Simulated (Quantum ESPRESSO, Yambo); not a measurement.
# Excitons of WO3 (P4/nmm) on ever denser meshes, part 2 of 4

Aim: the absorption spectrum of WO3 (P4/nmm) with electron-hole interaction, and what each part of the kernel does.

Quantum ESPRESSO 7.5 and Yambo 5.3.0; PBEsol and many-body steps on it, plane waves. Known limits of the many-body steps: not at the basis limit; no spin-orbit coupling; coarse k mesh; bindings not settled in the k mesh.

So far. Step 4 (Screening and self-energy, 2×2×4 mesh, 195 bands …): The gap on the mesh goes from 0.59 eV to 1.71 eV, a correction of +1.13 eV. Step 5 (Excitons): The lowest state lies at 1.036 eV, 0.685 eV under the direct gap.

The database entry behind the starting cell lists a temperature of 1200 K, so it need not match the best structure at ambient conditions.

### Step 6. Levels from G0W0

This step: Bethe-Salpeter equation on PBEsol with G0W0 levels, plane waves, norm-conserving pseudopotentials.

bse4.in

```
optics
bss
bse
em1s
dipoles
rim_cut
RandQpts= 1000000
RandGvec= 1 RL
Chimod= "HARTREE"
BSKmod= "SEX"
BSEmod= "resonant"
BSSmod= "d"
BSENGexx= 30 Ry
BSENGBlk= 6 Ry
% BSEQptR
 1 | 1 |
%
% BSEBands
 22 | 38 |
%
% BEnRange
 0 | 5 | eV
%
% BDmRange
 0.1 | 0.1 | eV
%
BEnSteps= 101
% BLongDir
 1 | 0 | 0 |
%
% BndsRnXs
 1 | 107 |
%
NGsBlkXs= 6 Ry
% LongDrXs
 1 | 1 | 1 |
%
KfnQPdb= "E < ./gw1/ndb.QP"
WRbsWF
```

Launch:

```
> OMP_NUM_THREADS=1 mpirun -n 4 yambo -F bse4.in -J bse4,bse3_W -C bse4 > bse4.log
```

The log of the run:

```text
 Yambo, version 5.3.0

 [02] CORE Variables Setup
 =========================

  [... cell, symmetries and grids as in the set-up ...]

  [02.05] Energies & Occupations
  ==============================

  [X] === General ===
  [X] Electronic Temperature                        :  0.000000  0.000000 [eV K]
  [X] Bosonic    Temperature                        :  0.000000  0.000000 [eV K]
  [X] Finite Temperature mode                       : no
  [X] El. density                                   :  0.57836E+24 [cm-3]
  [X] Fermi Level                                   :  6.019309 [eV]

  [X] === Gaps and Widths ===
  [X] Conduction Band Min                           :  0.585794 [eV]
  [X] Valence Band Max                              :  0.000000 [eV]
  [X] Filled Bands                                  :   32
  [X] Empty Bands                                   :   33  195
  [X] Direct Gap                                    :  0.593576 [eV]
  [X] Direct Gap localized at k                     :  1
  [X] Indirect Gap                                  :  0.585794 [eV]
  [X] Indirect Gap between kpts                     :  3  1
  [X] Last valence band width                       :  1.413550 [eV]
  [X] 1st conduction band width                     :  3.319761 [eV]

 [03] Transferred momenta grid and indexing
 ==========================================

 IBZ Q-points                                      :   9
 BZ  Q-points                                      :  16

 K/Q-points units:
 rlu = crystal or reduced units; cc = cartesian coordinates; iku = interal k-units

 Q [1]          [rlu]:  0.000000  0.000000  0.000000
 Q [2]          [rlu]:  0.000000  0.000000  0.250000
 Q [3]          [rlu]:  0.000000  0.000000 -0.500000
[...]
[K+QP] === Gaps and Widths ===
  [K+QP] Conduction Band Min                        :  1.711762 [eV]
  [K+QP] Valence Band Max                           :  0.000000 [eV]
  [K+QP] Filled Bands                               :   32
  [K+QP] Empty Bands                                :   33  195
  [K+QP] Direct Gap                                 :  1.721423 [eV]
  [K+QP] Direct Gap localized at k                  :  1
  [K+QP] Indirect Gap                               :  1.711762 [eV]
  [K+QP] Indirect Gap between kpts                  :  3  1
  [K+QP] Last valence band width                    :  1.513262 [eV]
  [K+QP] 1st conduction band width                  :  3.594224 [eV]

  [coarse-grid] Minimum Bare Gap        [ev]:  0.585794
  [coarse-grid] Minimum Gap Correction  [ev]:  1.125968

  Eqp @ K [1]
  -75.06846 -75.06726 -39.39635 -39.39221 -39.36946 -39.36946 -39.29314 -39.29314
  -18.77448 -17.97645 -17.94244 -17.78180 -16.70273 -16.70273  -7.60635  -7.30043
  -6.058316 -4.470247 -4.470247 -3.666995 -3.305218 -3.305218 -3.007229 -3.008151
[...]
Eqp @ K [2]
[...]
Eqp @ K [3]
[...]
Eqp @ K [4]
[...]
Eqp @ K [5]
[...]
[... 3 further k-points ...]
  Eqp @ K [9]
[...]
16.27679  16.27679  16.44059  16.44059  18.04588  18.04588  19.22515  19.22515
   19.85343  19.85343  20.94830  20.94830  23.75279  23.75279  24.16017  24.16017

 [06] Dipoles
 ============

  [06.01] Setup: observables and procedures
  =========================================

  [WARNING] [r,Vnl^pseudo] included in position and velocity dipoles.

  [WARNING] In case H contains other non local terms, these are neglected

 [07] Static Dielectric Matrix
 =============================

    [08.01.05.02] Main kernel loop
    ==============================

    [08.01.05.03] Wave-Function Phases
    ==================================

    [BSE] WF phases found       :  31.90359 [o/o]

   [08.01.06] BSE solver(s) @q1
   ============================

   [08.01.07] Diago Solver @q1
   ===========================

 [11] Game Over & Game summary
```

This step gave:

| Item | Value |
| --- | --- |
| transitions in the window | 1056 |
| direct gap of the transition levels | 1.721 eV |
| lowest state | 1.038 eV |
| first strong exciton (over a fiftieth of the strongest listed) | 1.727 eV |
| binding of the lowest state below the direct gap | 0.6836 eV |
| Coulomb term of one mesh cell | 0.2721 eV |

The lowest state lies at 1.038 eV, 0.684 eV under the direct gap.

The ε₂ has structure finer than the step of the table below, so its rows give means over 0.2 eV, whole bins alone (the curve runs from 0 to 5 eV). Peaks (eV: height): BSE 2.30: 84.1, 3.75: 15.2; no electron-hole interaction 3.00: 80.4.

Field along x; broadening 0.1 eV; transition window only. Limits: finite bands, cutoff and mesh; no spin-orbit coupling; coarse k mesh. Table of ε₂ by photon energy; means over each step:

```
photon energy (eV)    BSE  no electron-hole interaction
               0.2  0.247                         0.144
               0.4  0.298                         0.165
               0.6  0.369                         0.192
               0.8  0.469                         0.227
               1.0  0.622                         0.272
               1.2  0.879                         0.335
               1.4   1.40                         0.426
               1.6   3.18                         0.572
               1.8   5.36                         0.888
               2.0   8.99                          1.84
               2.2   41.3                          1.92
               2.4   56.5                          2.88
               2.6   11.8                          7.18
               2.8   4.27                          23.0
               3.0   2.50                          63.4
               3.2   2.37                          20.1
               3.4   2.63                          5.76
               3.6   6.13                          3.14
               3.8   13.0                          3.06
               4.0   9.41                          6.91
               4.2   8.04                          7.92
               4.4   4.49                          6.86
               4.6   4.61                          3.23
               4.8   11.0                          3.63
```

The program warns that the window of bands cuts a degenerate level, which breaks the symmetry of states and spectrum.

### Step 7. Triplet (no exchange term)

This step: Bethe-Salpeter equation on PBEsol with a scissors shift, plane waves, norm-conserving pseudopotentials.

bse5.in, as its differences from bse4.in of step 6:

```diff
@@ -12,3 +12,3 @@
 BSSmod= "d"
-BSENGexx= 30 Ry
+BSENGexx= 1 RL
 BSENGBlk= 6 Ry
@@ -37,3 +37,5 @@
 %
-KfnQPdb= "E < ./gw1/ndb.QP"
+% KfnQP_E
+ 1.128 | 1.0 | 1.0 |
+%
 WRbsWF
```

Launch:

```
> OMP_NUM_THREADS=1 mpirun -n 4 yambo -F bse5.in -J bse5,bse3_W -C bse5 > bse5.log
```

The log of the run:

```text
 Yambo, version 5.3.0

 [02] CORE Variables Setup
 =========================

  [... cell, symmetries and grids as in the set-up ...]

  [02.05] Energies & Occupations
  ==============================

  [X] === General ===
  [X] Electronic Temperature                        :  0.000000  0.000000 [eV K]
  [X] Bosonic    Temperature                        :  0.000000  0.000000 [eV K]
  [X] Finite Temperature mode                       : no
  [X] El. density                                   :  0.57836E+24 [cm-3]
  [X] Fermi Level                                   :  6.019309 [eV]

  [X] === Gaps and Widths ===
  [X] Conduction Band Min                           :  0.585794 [eV]
  [X] Valence Band Max                              :  0.000000 [eV]
  [X] Filled Bands                                  :   32
  [X] Empty Bands                                   :   33  195
  [X] Direct Gap                                    :  0.593576 [eV]
  [X] Direct Gap localized at k                     :  1
  [X] Indirect Gap                                  :  0.585794 [eV]
  [X] Indirect Gap between kpts                     :  3  1
  [X] Last valence band width                       :  1.413550 [eV]
  [X] 1st conduction band width                     :  3.319761 [eV]

 [03] Transferred momenta grid and indexing
 ==========================================

 IBZ Q-points                                      :   9
 BZ  Q-points                                      :  16

 K/Q-points units:
 rlu = crystal or reduced units; cc = cartesian coordinates; iku = interal k-units

 Q [1]          [rlu]:  0.000000  0.000000  0.000000
 Q [2]          [rlu]:  0.000000  0.000000  0.250000
 Q [3]          [rlu]:  0.000000  0.000000 -0.500000
[...]
[K+QP] === Gaps and Widths ===
  [K+QP] Conduction Band Min                        :  1.713794 [eV]
  [K+QP] Valence Band Max                           :  0.000000 [eV]
  [K+QP] Filled Bands                               :   32
  [K+QP] Empty Bands                                :   33  195
  [K+QP] Direct Gap                                 :  1.721576 [eV]
  [K+QP] Direct Gap localized at k                  :  1
  [K+QP] Indirect Gap                               :  1.713794 [eV]
  [K+QP] Indirect Gap between kpts                  :  3  1
  [K+QP] Last valence band width                    :  1.413550 [eV]
  [K+QP] 1st conduction band width                  :  3.319761 [eV]

  [coarse-grid] Minimum Bare Gap        [ev]:  0.585794
  [coarse-grid] Minimum Gap Correction  [ev]:  1.128000

  Eqp @ K [1]
  -74.70809 -74.70690 -39.03598 -39.03185 -39.00910 -39.00910 -38.93277 -38.93277
  -18.41412 -17.61609 -17.58208 -17.42144 -16.34237 -16.34237  -7.24598  -6.94007
  -5.697952 -4.109882 -4.109882 -3.306630 -2.944853 -2.944853 -2.720244 -2.720244
[...]
Eqp @ K [2]
[...]
Eqp @ K [3]
[...]
Eqp @ K [4]
[...]
Eqp @ K [5]
[...]
[... 3 further k-points ...]
  Eqp @ K [9]
[...]
15.95143  15.95143  16.11523  16.11523  17.72052  17.72052  18.89979  18.89979
   19.52807  19.52807  20.62294  20.62294  23.42743  23.42743  23.83481  23.83481

 [06] Dipoles
 ============

  [06.01] Setup: observables and procedures
  =========================================

  [WARNING] [r,Vnl^pseudo] included in position and velocity dipoles.

  [WARNING] In case H contains other non local terms, these are neglected

 [07] Static Dielectric Matrix
 =============================

    [08.01.05.02] Main kernel loop
    ==============================

    [08.01.05.03] Wave-Function Phases
    ==================================

    [BSE] WF phases found       :  31.90359 [o/o]

   [08.01.06] BSE solver(s) @q1
   ============================

   [08.01.07] Diago Solver @q1
   ===========================

 [11] Game Over & Game summary
```

The lowest triplet lies at 1.011 eV; without spin-orbit coupling triplets are dark, so no spectrum is read.

The program warns that the window of bands cuts a degenerate level, which breaks the symmetry of states and spectrum.

### Step 8. Field along z

bse6.in

```
optics
bss
bse
em1s
dipoles
rim_cut
RandQpts= 1000000
RandGvec= 1 RL
Chimod= "HARTREE"
BSKmod= "SEX"
BSEmod= "resonant"
BSSmod= "h"
BSENGexx= 30 Ry
BSENGBlk= 6 Ry
% BSEQptR
 1 | 1 |
%
% BSEBands
 17 | 40 |
%
% BEnRange
 0 | 7 | eV
%
% BDmRange
 0.1 | 0.1 | eV
%
BEnSteps= 141
% BLongDir
 0 | 0 | 1 |
%
% BndsRnXs
 1 | 107 |
%
NGsBlkXs= 6 Ry
% LongDrXs
 1 | 1 | 1 |
%
% KfnQP_E
 1.128 | 1.0 | 1.0 |
%
BSHayTrs= -0.02
```

Launch:

```
> OMP_NUM_THREADS=1 mpirun -n 4 yambo -F bse6.in -J bse6,bse3_W -C bse6 > bse6.log
```

The log of the run:

```text
 Yambo, version 5.3.0

 [02] CORE Variables Setup
 =========================

  [... cell, symmetries and grids as in the set-up ...]

  [02.05] Energies & Occupations
  ==============================

  [X] === General ===
  [X] Electronic Temperature                        :  0.000000  0.000000 [eV K]
  [X] Bosonic    Temperature                        :  0.000000  0.000000 [eV K]
  [X] Finite Temperature mode                       : no
  [X] El. density                                   :  0.57836E+24 [cm-3]
[...]
============================

   [08.01.07] Haydock Solver in the optics basis @q1 using the hermitian scheme
   ============================================================================

   Accuracy (requested)      : -0.020000 [o/o]

   [WARNING] [EPS_extend] Possible inaccuracy in the EPS prolungation

   [WARNING] [EPS_extend] Possible inaccuracy in the EPS prolungation

   [WARNING] [EPS_extend] Possible inaccuracy in the EPS prolungation

[...]
[WARNING] [EPS_extend] Possible inaccuracy in the EPS prolungation

   [WARNING] [EPS_extend] Possible inaccuracy in the EPS prolungation
   Iterations                :  163

 [11] Game Over & Game summary
```

Numbers from this step:

```
transitions in the window           : 2048
direct gap of the transition levels : 1.722 eV
```

### Step 9. Beyond Tamm-Dancoff

bse7.in

```
optics
bss
bse
em1s
dipoles
rim_cut
RandQpts= 1000000
RandGvec= 1 RL
Chimod= "HARTREE"
BSKmod= "SEX"
BSEmod= "coupling"
BSSmod= "d"
BSENGexx= 30 Ry
BSENGBlk= 6 Ry
% BSEQptR
 1 | 1 |
%
% BSEBands
 22 | 38 |
%
% BEnRange
 0 | 5 | eV
%
% BDmRange
 0.1 | 0.1 | eV
%
BEnSteps= 101
% BLongDir
 1 | 0 | 0 |
%
% BndsRnXs
 1 | 107 |
%
NGsBlkXs= 6 Ry
% LongDrXs
 1 | 1 | 1 |
%
% KfnQP_E
 1.128 | 1.0 | 1.0 |
%
WRbsWF
```

Launch:

```
> OMP_NUM_THREADS=1 mpirun -n 4 yambo -F bse7.in -J bse7,bse3_W -C bse7 > bse7.log
```

The log of the run:

```text
 Yambo, version 5.3.0

 [02] CORE Variables Setup
 =========================

  [... cell, symmetries and grids as in the set-up ...]

  [02.05] Energies & Occupations
  ==============================

  [X] === General ===
  [X] Electronic Temperature                        :  0.000000  0.000000 [eV K]
  [X] Bosonic    Temperature                        :  0.000000  0.000000 [eV K]
  [X] Finite Temperature mode                       : no
  [X] El. density                                   :  0.57836E+24 [cm-3]
[...]
=========================================

  [WARNING] [r,Vnl^pseudo] included in position and velocity dipoles.

  [WARNING] In case H contains other non local terms, these are neglected

 [07] Static Dielectric Matrix
 =============================

    [08.01.05.02] Main kernel loop
    ==============================

    [08.01.05.03] Wave-Function Phases
    ==================================

    [BSE] WF phases found       :  31.90359 [o/o]

   [08.01.06] BSE solver(s) @q1
   ============================

   [08.01.07] Diago Solver @q1
   ===========================

   [WARNING] Parallel non-herm diag not yet implemented. Switching to LK

 [11] Game Over & Game summary
```

Numbers from this step:

```
transitions in the window                                      : 1056
direct gap of the transition levels                            : 1.722 eV
lowest state                                                   : 1.037 eV
first strong exciton (over a fiftieth of the strongest listed) : 1.704 eV
binding of the lowest state below the direct gap               : 0.6846 eV
Coulomb term of one mesh cell                                  : 0.2721 eV
```

The lowest state lies at 1.037 eV, 0.685 eV under the direct gap.

The program warns that the window of bands cuts a degenerate level, which breaks the symmetry of states and spectrum.

### Step 10. Finite momentum (q 2)

bse8.in, as its differences from bse7.in of step 9:

```diff
@@ -10,3 +10,3 @@
 BSKmod= "SEX"
-BSEmod= "coupling"
+BSEmod= "resonant"
 BSSmod= "d"
@@ -15,6 +15,6 @@
 % BSEQptR
- 1 | 1 |
+ 2 | 2 |
 %
 % BSEBands
- 22 | 38 |
+ 23 | 38 |
 %
```

Launch:

```
> OMP_NUM_THREADS=1 mpirun -n 4 yambo -F bse8.in -J bse8,bse3_W -C bse8 > bse8.log
```

The log of the run:

```text
 Yambo, version 5.3.0

 [02] CORE Variables Setup
 =========================

  [... cell, symmetries and grids as in the set-up ...]

  [02.05] Energies & Occupations
  ==============================

  [X] === General ===
  [X] Electronic Temperature                        :  0.000000  0.000000 [eV K]
  [X] Bosonic    Temperature                        :  0.000000  0.000000 [eV K]
  [X] Finite Temperature mode                       : no
  [X] El. density                                   :  0.57836E+24 [cm-3]
[...]
[06] Dipoles
 ============

  [06.01] Setup: observables and procedures
  =========================================

  [WARNING] [r,Vnl^pseudo] included in position and velocity dipoles.

  [WARNING] In case H contains other non local terms, these are neglected

 [07] Static Dielectric Matrix
 =============================

    [08.01.05.02] Main kernel loop
    ==============================

    [08.01.05.03] Wave-Function Phases
    ==================================

    [BSE] WF phases found       :  32.37847 [o/o]

   [08.01.06] BSE solver(s) @q2
   ============================

   [08.01.07] Diago Solver @q2
   ===========================

 [11] Game Over & Game summary
```

This step gave:

- transitions in the window: 960
- lowest state: 1.038 eV
- first strong exciton (over a fiftieth of the strongest listed): 1.038 eV

The lowest state lies at 1.038 eV.

The ε₂ has structure finer than the step of the table below, so its rows give means over 0.25 eV, whole bins alone (the curve runs from 0 to 5 eV). Peaks (eV: height): BSE 3.550: 1.02; no electron-hole interaction 3.700: 1.76, 4.250: 1.67.

Longitudinal response along q; broadening 0.1 eV; transition window only; momentum transfer q number 2. Limits: finite bands, cutoff and mesh; no spin-orbit coupling; coarse k mesh; exciton not shown settled in the k mesh. ε₂ against photon energy; means over each step:

| photon energy (eV) | BSE | no electron-hole interaction |
| --- | --- | --- |
| 0.25 | 0.0105 | 0.0174 |
| 0.50 | 0.0115 | 0.0192 |
| 0.75 | 0.0126 | 0.0213 |
| 1.00 | 0.0139 | 0.0238 |
| 1.25 | 0.0155 | 0.0269 |
| 1.50 | 0.0174 | 0.0306 |
| 1.75 | 0.0199 | 0.0354 |
| 2.00 | 0.0233 | 0.0416 |
| 2.25 | 0.0281 | 0.0501 |
| 2.50 | 0.0357 | 0.0626 |
| 2.75 | 0.0503 | 0.0833 |
| 3.00 | 0.0903 | 0.125 |
| 3.25 | 0.334 | 0.264 |
| 3.50 | 0.860 | 1.12 |
| 3.75 | 0.305 | 1.36 |
| 4.00 | 0.125 | 0.732 |
| 4.25 | 0.123 | 1.42 |
| 4.50 | 0.189 | 0.594 |
| 4.75 | 0.523 | 0.548 |

The program warns that the window of bands cuts a degenerate level, which breaks the symmetry of states and spectrum.

### Step 11. Finite momentum (q 3)

bse9.in, as its differences from bse8.in of step 10:

```diff
@@ -15,3 +15,3 @@
 % BSEQptR
- 2 | 2 |
+ 3 | 3 |
 %
```

Launch:

```
> OMP_NUM_THREADS=1 mpirun -n 4 yambo -F bse9.in -J bse9,bse3_W -C bse9 > bse9.log
```

The log of the run:

```text
 Yambo, version 5.3.0

 [02] CORE Variables Setup
 =========================

  [... cell, symmetries and grids as in the set-up ...]

  [02.05] Energies & Occupations
  ==============================

  [X] === General ===
  [X] Electronic Temperature                        :  0.000000  0.000000 [eV K]
  [X] Bosonic    Temperature                        :  0.000000  0.000000 [eV K]
  [X] Finite Temperature mode                       : no
  [X] El. density                                   :  0.57836E+24 [cm-3]
[...]
[06] Dipoles
 ============

  [06.01] Setup: observables and procedures
  =========================================

  [WARNING] [r,Vnl^pseudo] included in position and velocity dipoles.

  [WARNING] In case H contains other non local terms, these are neglected

 [07] Static Dielectric Matrix
 =============================

    [08.01.05.02] Main kernel loop
    ==============================

    [08.01.05.03] Wave-Function Phases
    ==================================

    [BSE] WF phases found       :  32.37847 [o/o]

   [08.01.06] BSE solver(s) @q3
   ============================

   [08.01.07] Diago Solver @q3
   ===========================

 [11] Game Over & Game summary
```

Numbers from this step:

```
transitions in the window                                      : 960
lowest state                                                   : 1.038 eV
first strong exciton (over a fiftieth of the strongest listed) : 2.746 eV
```

The lowest state lies at 1.038 eV.

The program warns that the window of bands cuts a degenerate level, which breaks the symmetry of states and spectrum.

(Continued in part 3 of 4.)

[Paths, hosts, dates, memory and timing lines, banners, echoed tables and standing remarks are left out of the program output.]

[Logs are printed without paths, hosts, clocks, repeated set-up lines and the standing remarks that a program may print on its own settings, such as how far it seeks lower states.]

[Runs of the session that timed out or met a known fault of the program may be left out.]

[Hosts, paths, dates, database ids (printed as entryN), source tags and the programs' standing remarks are cut or masked in the printed files.]
